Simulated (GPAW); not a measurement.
## AlN: what the settings do to the optical spectrum

Aim: to see which settings the spectrum of AlN depends on, and what each costs. The cell comes from an older database entry, whose edges can differ from later determinations, mostly by under a per cent.

Program: GPAW 26.7.0. Level of theory: DFT, LDA, plane-wave PAW (GPAW data sets), scalar-relativistic, RPA, optical limit. Results are calculated unless marked as measured.

This is a report of a sequence of runs, with most program output left out.

The database entry behind the starting cell differs from later determinations by our own check (inner coordinate u about 0.002 short), so it need not match the best structure at ambient conditions.

### 1. Starting point

Symmetry: P6_3mc, No. 186, hexagonal system. The conventional cell has a = 3.113 Å, b = 3.113 Å, c = 4.981 Å, α = 90.00°, β = 90.00°, γ = 120.00°. Nearest to Al lie 4 N at 1.89 Å. Nearest to N lie 4 Al at 1.89 Å. Farther neighbours and most contacts between anions are not listed.

As a file:

```
Al N
1.0
     3.11300    0.00000    0.00000
    -1.55650    2.69594    0.00000
     0.00000    0.00000    4.98100
Al N
2 2
Direct
  0.66667 0.33333 0.50000
  0.33333 0.66667 0.00000
  0.66667 0.33333 0.88000
  0.33333 0.66667 0.38000
```

### 2. Bands for the response

The response needs many more empty bands than the density does.

This step: DFT, LDA, plane-wave PAW (GPAW data sets), scalar-relativistic, bands at fixed density (GPAW 26.7.0).

Input file nscf.py:

```python
from ase.dft.bandgap import bandgap
from gpaw import GPAW, FermiDirac

calc = GPAW('gs.gpw').fixed_density(kpts={'size': (12, 12, 6), 'gamma': True}, nbands=47, convergence={'bands': 41},
                                    occupations=FermiDirac(0.001), txt='nscf.txt')
print('gap (eV)', bandgap(calc, output=None)[0])
print('direct gap (eV)', bandgap(calc, direct=True, output=None)[0])
print('top band over the Fermi level (eV)', min(calc.get_eigenvalues(kpt=k)[40] for k in range(len(calc.get_ibz_k_points()))) - calc.get_fermi_level())
calc.write('full.gpw', mode='all')
```

Launch:

```bash
OMP_NUM_THREADS=1 python nscf.py
```

Wall time 2.3 min (1 thread of Arm Neoverse V1, shared host); peak memory 0.25 GiB.

This step gave:

- gap on the k-mesh: 4.179 eV
- direct gap on the mesh: 4.179 eV

### 3. Dielectric function, RPA

Transitions between filled and empty bands, summed over the zone, give the optical response, so mesh, band count and broadening shape it.

The induced potential is part of this response.

This step: DFT, LDA, plane-wave PAW (GPAW data sets), scalar-relativistic, RPA, optical limit (GPAW 26.7.0).

Input file df.py:

```python
from gpaw.response.df import DielectricFunction

df = DielectricFunction('full.gpw', frequencies={'type': 'nonlinear', 'domega0': 0.03, 'omega2': 8},
                        ecut=50,
                        eta=0.15,
                        nbands=41,
                        txt='df.txt')
for direction in ['x', 'z']:
    df.get_dielectric_function(xc='RPA', direction=direction, filename=f'df_{direction}.csv')
```

Launch:

```bash
OMP_NUM_THREADS=1 python df.py
```

It took 15 s on 1 thread; peak memory 0.23 GiB.

This step gave:

```
electronic dielectric constant ε∞, mean over x, y and z (by symmetry where fewer were run) : 4.426
main peak of Im epsilon, first axis                                                        : 7.800 eV
```

The Im ε has structure finer than the step of the table below, so its rows give means over 0.5 eV, whole bins alone (the curve runs from 0 to 14.0 eV). Peaks (eV: height): E ∥ x 7.79: 8.50, 8.45: 6.95, 12.34: 4.63; E ∥ z 6.82: 9.02, 9.35: 5.97, 12.10: 4.91.

Values under the direct gap are tails of Lorentzian lines. Im ε against photon energy; means over each step:

```csv
photon energy (eV),E ∥ x,E ∥ z
0.5,0.00723,0.00836
1.0,0.0149,0.0173
1.5,0.0236,0.0275
2.0,0.0339,0.0398
2.5,0.0473,0.0562
3.0,0.0661,0.0803
3.5,0.0971,0.124
4.0,0.183,0.295
4.5,0.473,0.774
5.0,1.07,0.941
5.5,1.41,1.98
6.0,2.82,4.42
6.5,4.72,7.64
7.0,6.23,8.48
7.5,7.52,6.86
8.0,7.19,4.83
8.5,6.29,3.67
9.0,4.57,4.00
9.5,4.02,5.39
10.0,3.80,4.69
10.5,3.96,4.03
11.0,3.75,3.16
11.5,3.89,4.19
12.0,4.12,4.78
12.5,4.35,4.07
13.0,4.07,4.00
13.5,3.43,2.99
```

### 4. Scissors of 0.4 eV

The gap is opened by hand; the transitions move up and the static response falls.

Changes to df.py since step 3:

```diff
@@ -6,2 +6,3 @@
                         nbands=41,
+                        eshift=0.4,
                         txt='df.txt')
```

Launch:

```bash
OMP_NUM_THREADS=1 python df.py
```

Elapsed: 16 s, on 1 thread; peak memory 0.23 GiB.

Numbers from this step:

* electronic dielectric constant ε∞, mean over x, y and z (by symmetry where fewer were run): 4.279
* main peak of Im epsilon, first axis: 8.206 eV

The runs together, line E ∥ x. Table of Im ε, E ∥ x by photon energy; read off at these points:

```csv
photon energy (eV),base run,scissors of 0.4 eV
0.000,0,0
0.250,0.00358,0.00306
0.500,0.00722,0.00617
0.750,0.0110,0.00935
1.000,0.0149,0.0127
1.250,0.0190,0.0161
1.500,0.0235,0.0198
1.750,0.0284,0.0239
2.000,0.0338,0.0283
2.250,0.0400,0.0331
2.500,0.0471,0.0386
2.750,0.0554,0.0450
3.000,0.0656,0.0524
3.250,0.0785,0.0613
3.500,0.0957,0.0723
3.750,0.121,0.0865
4.000,0.168,0.106
4.250,0.311,0.137
4.500,0.417,0.206
4.750,0.808,0.403
5.000,0.928,0.491
5.250,1.56,0.957
5.500,1.24,1.10
5.750,1.84,1.39
6.000,3.08,1.36
6.250,3.26,2.42
6.500,4.68,3.05
6.750,5.97,3.74
7.000,6.29,5.50
7.250,6.42,5.94
7.500,7.68,6.48
7.750,8.42,6.74
7.788,8.50,6.98
8.000,7.14,8.05
8.208,5.91,8.52
8.250,6.01,8.43
8.454,6.95,6.59
8.500,6.87,6.26
8.750,5.32,6.52
9.000,4.45,6.15
9.250,4.13,5.16
9.500,3.96,4.10
9.750,3.99,4.16
10.000,3.76,3.92
10.250,3.71,3.87
10.500,3.83,3.76
10.750,4.44,3.65
11.000,3.57,4.19
11.250,3.63,4.12
11.500,3.86,3.44
11.750,4.02,3.82
12.000,4.02,4.00
12.250,4.50,3.99
12.342,4.63,3.99
12.500,4.45,4.18
12.750,3.96,4.65
13.000,4.31,4.14
13.250,3.54,4.16
13.500,3.51,4.08
13.750,3.21,3.43
```

ε∞ goes from 4.43 to 4.28 and the main peak goes from 7.80 to 8.21 eV, at about the same cost with the bands' step included (this step alone took 16 s, against 15 s).

The most distinct maxima of the Im ε, E ∥ x (base run) lie at 7.79, 8.45 and 12.34 eV, the highest at 7.79 eV. 

### 5. Scissors of 0.8 eV

A scissors shift moves all empty bands up rigidly, as a cheap stand-in for the quasiparticle correction.

Changes to df.py since step 4:

```diff
@@ -6,3 +6,3 @@
                         nbands=41,
-                        eshift=0.4,
+                        eshift=0.8,
                         txt='df.txt')
```

Launch:

```bash
OMP_NUM_THREADS=1 python df.py
```

It took 16 s on 1 thread; peak memory 0.23 GiB.

Read-outs, printed or worked out from the files:

* electronic dielectric constant ε∞, mean over x, y and z (by symmetry where fewer were run): 4.146
* main peak of Im epsilon, first axis: 8.601 eV

The runs together, line E ∥ x. The Im ε, E ∥ x by photon energy; read off at these points:

```csv
photon energy (eV),base run,scissors of 0.8 eV
0.00,0,0
0.50,0.00722,0.00532
1.00,0.0149,0.0109
1.50,0.0235,0.0170
2.00,0.0338,0.0240
2.50,0.0471,0.0324
3.00,0.0656,0.0430
3.50,0.0957,0.0575
4.00,0.168,0.0791
4.50,0.417,0.118
5.00,0.928,0.269
5.50,1.24,0.682
6.00,3.08,1.46
6.50,4.68,1.62
7.00,6.29,3.11
7.50,7.68,5.96
7.79,8.50,6.28
8.00,7.14,6.44
8.50,6.87,8.32
8.58,6.36,8.49
9.00,4.45,5.96
9.50,3.96,5.47
10.00,3.76,4.09
10.50,3.83,3.99
10.74,4.46,3.76
11.00,3.57,3.74
11.50,3.86,4.46
12.00,4.02,3.54
12.34,4.63,3.91
12.50,4.45,4.06
13.00,4.31,4.41
13.50,3.51,3.98
```

ε∞ goes from 4.43 to 4.15 and the main peak goes from 7.80 to 8.60 eV, at about the same cost with the bands' step included (this step alone took 16 s, against 15 s).

The most distinct maxima of the Im ε, E ∥ x (base run) lie at 7.79, 8.45 and 12.34 eV, the highest at 7.79 eV. 

### 6. Scissors of 1.2 eV

Changes to df.py since step 5:

```diff
@@ -6,3 +6,3 @@
                         nbands=41,
-                        eshift=0.8,
+                        eshift=1.2,
                         txt='df.txt')
```

Launch:

```bash
OMP_NUM_THREADS=1 python df.py
```

Wall time 16 s (1 thread); peak memory 0.23 GiB.

Read-outs, printed or worked out from the files:

- electronic dielectric constant ε∞, mean over x, y and z (by symmetry where fewer were run): 4.023
- main peak of Im epsilon, first axis: 9.003 eV

The runs together, line E ∥ x. Im ε, E ∥ x against photon energy; read off at these points:

```csv
photon energy (eV),base run,scissors of 1.2 eV
0.00,0,0
0.50,0.00722,0.00463
1.00,0.0149,0.00944
1.50,0.0235,0.0147
2.00,0.0338,0.0206
2.50,0.0471,0.0275
3.00,0.0656,0.0360
3.50,0.0957,0.0471
4.00,0.168,0.0624
4.50,0.417,0.0861
5.00,0.928,0.132
5.50,1.24,0.365
6.00,3.08,0.905
6.50,4.68,1.52
7.00,6.29,2.11
7.50,7.68,3.47
7.79,8.50,5.44
8.00,7.14,5.95
8.50,6.87,6.52
9.00,4.45,8.47
9.50,3.96,6.24
10.00,3.76,5.27
10.50,3.83,4.17
10.74,4.46,3.94
11.00,3.57,3.94
11.50,3.86,3.68
12.00,4.02,4.30
12.34,4.63,3.45
12.50,4.45,3.75
13.00,4.31,4.01
13.50,3.51,4.60
```

ε∞ goes from 4.43 to 4.02 and the main peak goes from 7.80 to 9.00 eV, at about the same cost with the bands' step included (this step alone took 16 s, against 15 s).

The most distinct maxima of the Im ε, E ∥ x (base run) lie at 7.79, 8.45 and 12.34 eV, the highest at 7.79 eV. 

### 7. Scissors of 1.6 eV

Changes to df.py since step 6:

```diff
@@ -6,3 +6,3 @@
                         nbands=41,
-                        eshift=1.2,
+                        eshift=1.6,
                         txt='df.txt')
```

Launch:

```bash
OMP_NUM_THREADS=1 python df.py
```

It took 16 s on 1 thread; peak memory 0.23 GiB.

Numbers from this step:

```
electronic dielectric constant ε∞, mean over x, y and z (by symmetry where fewer were run) : 3.911
main peak of Im epsilon, first axis                                                        : 9.403 eV
```

The runs together, line E ∥ x. The Im ε, E ∥ x by photon energy; read off at these points:

```csv
photon energy (eV),base run,scissors of 1.6 eV
0.00,0,0
0.50,0.00722,0.00406
1.00,0.0149,0.00826
1.50,0.0235,0.0128
2.00,0.0338,0.0178
2.50,0.0471,0.0236
3.00,0.0656,0.0306
3.50,0.0957,0.0394
4.00,0.168,0.0510
4.50,0.417,0.0674
5.00,0.928,0.0936
5.50,1.24,0.150
6.00,3.08,0.419
6.50,4.68,0.965
7.00,6.29,1.28
7.50,7.68,2.72
7.79,8.50,3.08
8.00,7.14,4.03
8.50,6.87,6.02
9.00,4.45,7.08
9.42,4.06,8.50
9.50,3.96,8.15
10.00,3.76,6.79
10.50,3.83,4.99
10.74,4.46,4.06
11.00,3.57,4.10
11.50,3.86,3.82
12.00,4.02,3.67
12.34,4.63,4.47
12.50,4.45,3.91
13.00,4.31,3.88
13.50,3.51,4.00
```

ε∞ goes from 4.43 to 3.91 and the main peak goes from 7.80 to 9.40 eV, at about the same cost with the bands' step included (this step alone took 16 s, against 15 s).

The most distinct maxima of the Im ε, E ∥ x (base run) lie at 7.79, 8.45 and 12.34 eV, the highest at 7.79 eV. 

### 8. Scissors of 2 eV

Changes to df.py since step 7:

```diff
@@ -6,3 +6,3 @@
                         nbands=41,
-                        eshift=1.6,
+                        eshift=2.0,
                         txt='df.txt')
```

Launch:

```bash
OMP_NUM_THREADS=1 python df.py
```

Elapsed: 16 s, on 1 thread; peak memory 0.23 GiB.

Numbers from this step:

* electronic dielectric constant ε∞, mean over x, y and z (by symmetry where fewer were run): 3.808
* main peak of Im epsilon, first axis: 9.802 eV

The runs together, line E ∥ x. Im ε, E ∥ x against photon energy; read off at these points:

```csv
photon energy (eV),base run,scissors of 2 eV
0.00,0,0
0.50,0.00722,0.00358
1.00,0.0149,0.00728
1.50,0.0235,0.0112
2.00,0.0338,0.0156
2.50,0.0471,0.0205
3.00,0.0656,0.0264
3.50,0.0957,0.0335
4.00,0.168,0.0426
4.50,0.417,0.0548
5.00,0.928,0.0726
5.50,1.24,0.102
6.00,3.08,0.174
6.50,4.68,0.423
7.00,6.29,0.937
7.50,7.68,1.25
7.79,8.50,2.05
8.00,7.14,3.07
8.50,6.87,4.71
9.00,4.45,6.30
9.50,3.96,7.70
9.82,3.91,8.51
10.00,3.76,7.17
10.50,3.83,6.86
10.74,4.46,5.37
11.00,3.57,4.47
11.50,3.86,3.98
12.00,4.02,3.76
12.34,4.63,3.66
12.50,4.45,3.83
13.00,4.31,3.58
13.50,3.51,3.89
```

ε∞ goes from 4.43 to 3.81 and the main peak goes from 7.80 to 9.80 eV, at about the same cost with the bands' step included (this step alone took 16 s, against 15 s).

### 9. Runs side by side

Times include the step that made the bands; memory is that of the last step alone.

Times are for 1 thread of Arm Neoverse V1, shared host. The runs compared:

```csv
no.,run,"electronic dielectric constant ε∞, mean over x, y and z (by symmetry where fewer were run)","main peak of Im epsilon, first axis (eV)",time,memory (GiB)
1,"dielectric function, RPA",4.426,7.800,2.6 min,0.23
2,scissors of 0.4 eV,4.279,8.206,2.6 min,0.23
3,scissors of 0.8 eV,4.146,8.601,2.6 min,0.23
4,scissors of 1.2 eV,4.023,9.003,2.6 min,0.23
5,scissors of 1.6 eV,3.911,9.403,2.6 min,0.23
6,scissors of 2 eV,3.808,9.802,2.6 min,0.23
```

### 10. What came out

| Item | Value |
| --- | --- |
| electronic dielectric constant ε∞, mean over x, y and z (by symmetry where fewer were run) (RPA) | 4.43 |
| main peak of Im epsilon, first axis | 7.80 eV |

ε∞ moves most in “scissors of 2 eV” (-14 %), “scissors of 1.6 eV” (-12 %) and “scissors of 1.2 eV” (-9 %). On the mesh the gap is 4.18 eV and the least direct gap 4.18 eV. Across the runs of step 9 the electronic dielectric constant ε∞, mean over x, y and z (by symmetry where fewer were run) runs from 3.81 (scissors of 2 eV) to 4.43 (dielectric function, RPA). Excitons and phonon-assisted transitions are missing; LDA gaps are as a rule too small, which pulls the onset down and ε∞ up. The sum runs over mesh points, so small or evenly spaced maxima can still be ripples of the mesh.

[Machine, clock and banner lines and Python warnings are left out of the logs.]

[Logs are printed without paths, hosts, clocks, repeated set-up lines and the standing remarks that a program may print on its own settings, such as how far it seeks lower states.]

[Hosts, paths, dates, database ids (printed as entryN), source tags and the programs' standing remarks are cut or masked in the printed files.]
